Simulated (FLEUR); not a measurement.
# Magnetic state of GdS from several starts, part 2 of 2

Does GdS prefer parallel or opposed moments?

FLEUR MaX-R8.1; LDA (VWN) with U = 4.02 eV, J = 0.7 eV on Gd f; all-electron FLAPW, Dirac cores, scalar-relativistic bands.

So far, largest spin moment in the muffin-tin sphere (μB): step 2 (order 1, typed as ferro +) 7.01.

## Step 3: Start 2: antiferro q=(0,0,1/2) +-

Reversing part of the moments tests the sign of the couplings between them.

The cell is doubled to 4 atoms to hold this order. The mesh is halved along the doubled vector, so that both cells sample the same points. The k list default-1 (kpts.xml, not shown) is a Γ-centred 6×6×3 mesh.

Input file inp.xml:

```
<?xml version="1.0" encoding="UTF-8" standalone="no"?>
<fleurInput fleurInputVersion="0.39">
   <comment>
      GdS
   </comment>
   <calculationSetup>
      <cutoffs Kmax="3.69" Gmax="11.1" GmaxXC="11.1" numbands="0"/>
      <scfLoop itmax="130" minDistance="0.0001" maxIterBroyd="15" imix="Anderson" alpha="0.05" precondParam="0.0" spinf="2.0" sdNocoIR="T"/>
      <coreElectrons ctail="T" frcor="F" kcrel="0" coretail_lmax="0"/>
      <xcFunctional name="vwn" relativisticCorrections="F"/>
      <magnetism jspins="2"/>
      <soc l_soc="F" theta="0.0" phi="0.0" spav="F"/>
      <expertModes spex="0" secvar="F"/>
      <geometryOptimization l_f="F" forcealpha="1.0" forcemix="BFGS" epsdisp="0.00001" epsforce="0.00001"/>
      <ldaU l_linMix="F" mixParam="0.05" spinf="1.0"/>
   </calculationSetup>
   <cell>
      <bzIntegration valenceElectrons="48.0" mode="hist" fermiSmearingEnergy="0.00293995">
         <kPointListSelection listName="default-1"/>
         <xi:include xmlns:xi="http://www.w3.org/2001/XInclude" href="kpts.xml"> </xi:include>
      </bzIntegration>
      <xi:include xmlns:xi="http://www.w3.org/2001/XInclude" href="sym.xml"> </xi:include>
      <bulkLattice scale="1.0">
         <bravaisMatrix>
            <row-1>    0.0000000000000000     5.2829153233779733     5.2829153233779733</row-1>
            <row-2>    5.2829153233779733     0.0000000000000000     5.2829153233779733</row-2>
            <row-3>   10.5658306467559466    10.5658306467559466     0.0000000000000000</row-3>
         </bravaisMatrix>
      </bulkLattice>
   </cell>
   <atomSpecies>
      <species name="Gadolinium7.000" element="Gd" atomicNumber="64">
         <mtSphere radius="2.8" gridPoints="925" logIncrement="0.014"/>
         <atomicCutoffs lmax="10" lnonsphr="8"/>
         <electronConfig flipSpins="F">
            <coreConfig>(1s1/2) (2s1/2) (2p1/2) (2p3/2) (3s1/2) (3p1/2) (3p3/2) (4s1/2) (3d3/2) (3d5/2) (4p1/2) (4p3/2) (4d3/2) (4d5/2)</coreConfig>
            <valenceConfig>(5s1/2) (5p1/2) (5p3/2) (6s1/2) (4f5/2) (4f7/2) (5d3/2) (5d5/2)</valenceConfig>
            <stateOccupation state="(4f5/2)" spinUp="2.5" spinDown="0.5"/>
            <stateOccupation state="(4f7/2)" spinUp="4.0" spinDown="0.0"/>
            <stateOccupation state="(5d3/2)" spinUp="0.4" spinDown="0.0"/>
            <stateOccupation state="(5d5/2)" spinUp="0.6" spinDown="0.0"/>
         </electronConfig>
         <energyParameters s="6" p="6" d="5" f="4"/>
         <ldaU l="3" U="4.02" J="0.7" l_amf="F"/>
         <lo type="SCLO" l="0" n="5" eDeriv="0"/>
         <lo type="SCLO" l="1" n="5" eDeriv="0"/>
      </species>
      <species name="Gadolinium-7.000" element="Gd" atomicNumber="64">
         <mtSphere radius="2.8" gridPoints="925" logIncrement="0.014"/>
         <atomicCutoffs lmax="10" lnonsphr="8"/>
         <electronConfig flipSpins="F">
            <coreConfig>(1s1/2) (2s1/2) (2p1/2) (2p3/2) (3s1/2) (3p1/2) (3p3/2) (4s1/2) (3d3/2) (3d5/2) (4p1/2) (4p3/2) (4d3/2) (4d5/2)</coreConfig>
            <valenceConfig>(5s1/2) (5p1/2) (5p3/2) (6s1/2) (4f5/2) (4f7/2) (5d3/2) (5d5/2)</valenceConfig>
            <stateOccupation state="(4f5/2)" spinUp="0.5" spinDown="2.5"/>
            <stateOccupation state="(4f7/2)" spinUp="0.0" spinDown="4.0"/>
            <stateOccupation state="(5d3/2)" spinUp="0.0" spinDown="0.4"/>
            <stateOccupation state="(5d5/2)" spinUp="0.0" spinDown="0.6"/>
         </electronConfig>
         <energyParameters s="6" p="6" d="5" f="4"/>
         <ldaU l="3" U="4.02" J="0.7" l_amf="F"/>
         <lo type="SCLO" l="0" n="5" eDeriv="0"/>
         <lo type="SCLO" l="1" n="5" eDeriv="0"/>
      </species>
      <species name="Sulfur (S)" element="S" atomicNumber="16">
         <mtSphere radius="2.03" gridPoints="671" logIncrement="0.017"/>
         <atomicCutoffs lmax="8" lnonsphr="6"/>
         <electronConfig flipSpins="F">
            <coreConfig>(1s1/2) (2s1/2) (2p1/2) (2p3/2)</coreConfig>
            <valenceConfig>(3s1/2) (3p1/2) (3p3/2)</valenceConfig>
            <stateOccupation state="(3p1/2)" spinUp="0.666667" spinDown="0.666667"/>
            <stateOccupation state="(3p3/2)" spinUp="1.333333" spinDown="1.333333"/>
         </electronConfig>
         <energyParameters s="3" p="3" d="3" f="4"/>
      </species>
   </atomSpecies>
   <atomGroups>
      <atomGroup species="Gadolinium7.000">
         <relPos label="                   1">.0000000000 .0000000000 .0000000000</relPos>
         <force calculate="T" relaxXYZ="TTT"/>
      </atomGroup>
      <atomGroup species="Gadolinium-7.000">
         <relPos label="                   2">.0000000000 .0000000000 1.000/2.000</relPos>
         <force calculate="T" relaxXYZ="TTT"/>
      </atomGroup>
      <atomGroup species="Sulfur (S)">
         <relPos label="                   3">1.000/2.000 1.000/2.000 1.000/4.000</relPos>
         <relPos label="                   4">1.000/2.000 1.000/2.000 -1.000/4.000</relPos>
         <force calculate="T" relaxXYZ="TTT"/>
      </atomGroup>
   </atomGroups>
   <output dos="F" band="F" slice="F">
      <bandDOS minEnergy="-.5*Htr" maxEnergy="0.5*Htr" sigma="0.015" storeEVData="T"/>
      <plotting iplot="0" polar="F">
         <plot TwoD="T" vec1="  1.0  0.0  0.0" vec2="  0.0  1.0  0.0" vec3="  0.0  0.0  1.0" zero="  0.0  0.0  0.0" file="plot"/>
      </plotting>
      <moessbauerParams electricFieldGradient="F" isomerShift="F" coreHyperfine="F" valenceHyperfine="F"/>
   </output>
</fleurInput>
```

Input file crystal.txt:

```
GdS
&input film=F cartesian=F /
0.00000000000  2.79559839630  2.79559839630
2.79559839630  0.00000000000  2.79559839630
5.59119679260  5.59119679260  0.00000000000
1.8897261246
1.0 1.0 1.0

4
64 0.00000000000  0.00000000000  0.00000000000 : 7.000
64 0.00000000000  0.00000000000  0.50000000000 : -7.000
16 0.50000000000  0.50000000000  0.25000000000
16 0.50000000000  0.50000000000  0.75000000000

&kpt div1=6 div2=6 div3=3 gamma=T /
```

Command:

```
$ OMP_NUM_THREADS=1 inpgen -f crystal.txt > inpgen.log  # inp.xml is then edited as shown
$ OMP_NUM_THREADS=1 mpirun -n 4 fleur_MPI > fleur.log
```

Output:

```text
[banner, memory and clock lines left out]
Welcome to FLEUR        (www.flapw.de)
      MaX-Release 8.1          (www.max-centre.eu)

 ========== k-point set info ==========
 Selected k-point list: default-1
 k-point list type: mesh
 0 x 0 x 0
 Number of k points: 36

 ------------Calculation Setup---------------------------
 Number of PE/node        :            4
 Number of OMP-threads    :            1
 k-points in parallel     :            4
 pe's per k-point         :            1
 No of k-point loops      :            9
 Eigenvalue solver        :       lapack
 Number of basis functions:          542
 Approximate size of matrices (H+S) per k-point:         0.004 GB
 Iteration:     1   Distance:      22.15330077 me/bohr^3
 Iteration:     2   Distance:      21.07018026 me/bohr^3
 Iteration:     3   Distance:       6.67289236 me/bohr^3
 Iteration:     4   Distance:       4.71913161 me/bohr^3
 Iteration:     5   Distance:       2.52673067 me/bohr^3
 Iteration:     6   Distance:       1.11484572 me/bohr^3
 Iteration:     7   Distance:       0.63936786 me/bohr^3
 Iteration:     8   Distance:       0.22403539 me/bohr^3
 Iteration:     9   Distance:       0.20106913 me/bohr^3
 Iteration:    10   Distance:       0.03609600 me/bohr^3
 Iteration:    11   Distance:       0.03539580 me/bohr^3
 Iteration:    12   Distance:       0.00952202 me/bohr^3
 Iteration:    13   Distance:       0.00349941 me/bohr^3
 Iteration:    14   Distance:       0.00096199 me/bohr^3
 Iteration:    15   Distance:       0.00027204 me/bohr^3
 Iteration:    16   Distance:       0.00026501 me/bohr^3
 Iteration:    17   Distance:       0.00021688 me/bohr^3
 Iteration:    18   Distance:       0.00002846 me/bohr^3

 ********************************************************************
 Run finished successfully
 Stop message:
   all done
 ********************************************************************

--- out.xml (last complete iteration) ---
<iteration numberForCurrentRun="   18" overallNumber="   18">
         [... left out ...]
         <bandgap value="0.0000001571" units="eV"/>
         <sumValenceSingleParticleEnergies value="-6.5723132933" units="Htr"/>
         <FermiEnergy value="0.3688947022" units="Htr"/>
         <valenceDensity>
            <mtCharges spin="1">
               <mtCharge atomType="1" total="11.6095280" s="1.0703551" p="2.9986154" d="0.5546447" f="6.9796097"/>
               <mtCharge atomType="2" total="4.5308393" s="1.0604542" p="2.9728643" d="0.3831810" f="0.1079939"/>
               <mtCharge atomType="3" total="2.0288815" s="0.6899332" p="1.3120086" d="0.0256480" f="0.0010763"/>
            </mtCharges>
            <mtCharges spin="2">
               <mtCharge atomType="1" total="4.5308393" s="1.0604542" p="2.9728643" d="0.3831810" f="0.1079939"/>
               <mtCharge atomType="2" total="11.6095280" s="1.0703551" p="2.9986154" d="0.5546447" f="6.9796097"/>
               <mtCharge atomType="3" total="2.0288815" s="0.6899332" p="1.3120086" d="0.0256480" f="0.0010763"/>
            </mtCharges>
            <spinDependentCharge spin="1" total="24.0000000" interstitial="3.8018696" mtSpheres="20.1981304"/>
            <spinDependentCharge spin="2" total="24.0000000" interstitial="3.8018696" mtSpheres="20.1981304"/>
            <totalCharge value="48.0000000000"/>
         </valenceDensity>
         [... left out ...]
         <magneticMomentsInMTSpheres units="muBohr">
            <globalMagMoment atomType="1" vec="0.00000   0.00000   7.07869"/>
            <localMagMoment atomType="1" vec="0.00000   0.00000   7.07869"/>
            <globalMagMoment atomType="2" vec="0.00000   0.00000  -7.07869"/>
            <localMagMoment atomType="2" vec="0.00000   0.00000  -7.07869"/>
            <globalMagMoment atomType="3" vec="0.00000   0.00000   0.00000"/>
            <localMagMoment atomType="3" vec="0.00000   0.00000   0.00000"/>
         </magneticMomentsInMTSpheres>
         [... left out ...]
         <totalEnergy value="   -23342.3857697629" units="Htr">
            <sumOfEigenvalues value="   -14313.6921915372">
               <coreElectrons value="-14307.1198782439"/>
               <valenceElectrons value="-6.5723132933"/>
            </sumOfEigenvalues>
            <densityCoulombPotentialIntegral value="-38984.0274341038"/>
            <densityEffectivePotentialIntegral value="-39693.2258028554"/>
            <chargeDenXCDenIntegral value="-534.6540734004"/>
            <FockExchangeEnergyValence value="0.0000000000"/>
            <FockExchangeEnergyCore value="0.0000000000"/>
         [... left out ...]
            <dftUCorrection value="-0.8493302399"/>
            <tkbTimesEntropy value="0.0008675915"/>
            <freeEnergy value="-23342.3866373544"/>
            <extrapolationTo0K value="-23342.3862035587"/>
         </totalEnergy>
         [... left out ...]
         <ldaUDensityMatrixConvergence>
            <distance spin="1" distance="0.000000"/>
            <distance spin="2" distance="0.000000"/>
         </ldaUDensityMatrixConvergence>
         <densityConvergence units="me/bohr^3">
            <chargeDensity spin="1" distance="0.0000154645"/>
            <chargeDensity spin="2" distance="0.0000154509"/>
            <overallChargeDensity distance="0.0000284636"/>
            <spinDensity distance="0.0000120661"/>
         </densityConvergence>
      </iteration>
```

It took 35 s on 4 MPI ranks of Intel Xeon 6975P-C (Granite Rapids), shared host; peak memory 0.44 GiB; 2.3 min of CPU time.

Spin moment in the muffin-tin sphere by atom:

```
atom  spin moment in the muffin-tin sphere (μB)
 Gd1                                       7.08
 Gd2                                      -7.08
  S3                                       0.00
  S4                                       0.00
```

Read from the output:

| Property | Result |
| --- | --- |
| free energy | -635178.6987 eV |
| program's band gap on this mesh (in a metal only a level spacing) | 1.57e-7 eV |
| magnetization | 0 μB |
| final state | antiferromagnetic |

It lies 27.2 meV a seeded atom under the first start, and its largest moment is 7.08 μB against 7.01 μB.

## Step 4: Order 3, typed as antiferro q=(0,1/2,1/2) +-

An opposed order shows whether neighbours prefer unlike signs.

This order needs a doubled cell of 4 atoms. The mesh is halved along the doubled vector, so that both cells sample the same points. The k list default-1 (kpts.xml, not shown) is a Γ-centred 6×3×6 mesh.

Edit inp.xml of step 3 so:

```diff
@@ -25,4 +25,4 @@
             <row-1>    0.0000000000000000     5.2829153233779733     5.2829153233779733</row-1>
-            <row-2>    5.2829153233779733     0.0000000000000000     5.2829153233779733</row-2>
-            <row-3>   10.5658306467559466    10.5658306467559466     0.0000000000000000</row-3>
+            <row-2>   10.5658306467559466     0.0000000000000000    10.5658306467559466</row-2>
+            <row-3>   10.5658306467559466     5.2829153233779733     5.2829153233779733</row-3>
          </bravaisMatrix>
@@ -81,3 +81,3 @@
       <atomGroup species="Gadolinium-7.000">
-         <relPos label="                   2">.0000000000 .0000000000 1.000/2.000</relPos>
+         <relPos label="                   2">.0000000000 1.000/2.000 .0000000000</relPos>
          <force calculate="T" relaxXYZ="TTT"/>
@@ -85,4 +85,7 @@
       <atomGroup species="Sulfur (S)">
-         <relPos label="                   3">1.000/2.000 1.000/2.000 1.000/4.000</relPos>
-         <relPos label="                   4">1.000/2.000 1.000/2.000 -1.000/4.000</relPos>
+         <relPos label="                   3">1.000/2.000 .0000000000 1.000/2.000</relPos>
+         <force calculate="T" relaxXYZ="TTT"/>
+      </atomGroup>
+      <atomGroup species="Sulfur (S)">
+         <relPos label="                   4">1.000/2.000 1.000/2.000 1.000/2.000</relPos>
          <force calculate="T" relaxXYZ="TTT"/>
```

Input file crystal.txt:

```
GdS
&input film=F cartesian=F /
0.00000000000  2.79559839630  2.79559839630
5.59119679260  0.00000000000  5.59119679260
5.59119679260  2.79559839630  2.79559839630
1.8897261246
1.0 1.0 1.0

4
64 0.00000000000  0.00000000000  0.00000000000 : 7.000
64 0.00000000000  0.50000000000  0.00000000000 : -7.000
16 0.50000000000  0.00000000000  0.50000000000
16 0.50000000000  0.50000000000  0.50000000000

&kpt div1=6 div2=3 div3=6 gamma=T /
```

Output:

```text
[banner, memory and clock lines left out]
Welcome to FLEUR        (www.flapw.de)
      MaX-Release 8.1          (www.max-centre.eu)

 ========== k-point set info ==========
 Selected k-point list: default-1
 k-point list type: mesh
 0 x 0 x 0
 Number of k points: 36

 [... set-up left out ...]
 Iteration:     1   Distance:      22.11779523 me/bohr^3
 Iteration:     2   Distance:      21.03273057 me/bohr^3
 Iteration:     3   Distance:       6.76453247 me/bohr^3
 Iteration:     4   Distance:       4.67939769 me/bohr^3
 Iteration:     5   Distance:       2.62330692 me/bohr^3
[...]
[... left out ...]
            <freeEnergy value="-23342.3853245409"/>
            <extrapolationTo0K value="-23342.3848181719"/>
         </totalEnergy>
         [... left out ...]
         <ldaUDensityMatrixConvergence>
            <distance spin="1" distance="0.000000"/>
            <distance spin="2" distance="0.000000"/>
         </ldaUDensityMatrixConvergence>
         <densityConvergence units="me/bohr^3">
            <chargeDensity spin="1" distance="0.0000207110"/>
            <chargeDensity spin="2" distance="0.0000207112"/>
            <overallChargeDensity distance="0.0000384680"/>
            <spinDensity distance="0.0000153624"/>
         </densityConvergence>
      </iteration>
```

Wall time 42 s (4 MPI ranks); peak memory 0.48 GiB.

Spin moment in the muffin-tin sphere by atom:

```
atom  spin moment in the muffin-tin sphere (μB)
 Gd1                                       7.03
 Gd2                                      -7.03
  S3                                       0.01
  S4                                      -0.01
```

Numbers from this step:

| Quantity | Value |
| --- | --- |
| free energy | -635178.6630 eV |
| program's band gap on this mesh (in a metal only a level spacing) | 0 eV |
| magnetization | 0 μB |
| final state | antiferromagnetic |

It lies 9.34 meV a seeded atom under the first start, and its largest moment is 7.03 μB against 7.01 μB.

## Step 5: The states side by side

Free energies are divided by the number of seeded atoms, so that cells of unlike size compare. Wavevectors q in the names are fractions of the primitive cell's reciprocal vectors.

Orders:

```
                     start        final state  typed order kept  energy over the lowest (meV a seeded atom)  largest sphere moment (μB)  net moment (μB a primitive cell)  mesh matched  CPU time (s)
                   ferro +      ferromagnetic               yes                                        27.2                       7.007                             7.034           yes         25.85
  antiferro q=(0,0,1/2) +-  antiferromagnetic               yes                                           0                       7.079                                 0           yes           139
antiferro q=(0,1/2,1/2) +-  antiferromagnetic               yes                                       17.86                       7.031                                 0           yes         168.8
```

## Step 6: Summary of results

```json
{"lowest state found": "antiferromagnetic (typed antiferro q=(0,0,1/2) +-)", "largest site spin moment": "7.08 μB", "next finished state": "antiferromagnetic, 17.9 meV a seeded atom higher"}
```

What this shows: The lowest state found is antiferromagnetic, reached from the start antiferro q=(0,0,1/2) +-, with moments up to 7.08 μB. The next finished state costs 18 meV a seeded atom. This is the lowest of 3 finished starts, no proof of the ground state. The f shell is half filled, so the spin-only picture is fair.

[Logs and program files are shortened in this print: banners, set-up blocks, solver, clock and traceback lines can be left out without a mark of their own.]

[Logs are printed without paths, hosts, clocks, repeated set-up lines and the standing remarks that a program may print on its own settings, such as how far it seeks lower states.]

[Hosts, paths, dates, database ids (printed as entryN), source tags and the programs' standing remarks are cut or masked in the printed files.]

[Where a cell is said to come from a database of computed structures, the database is the Materials Project.]
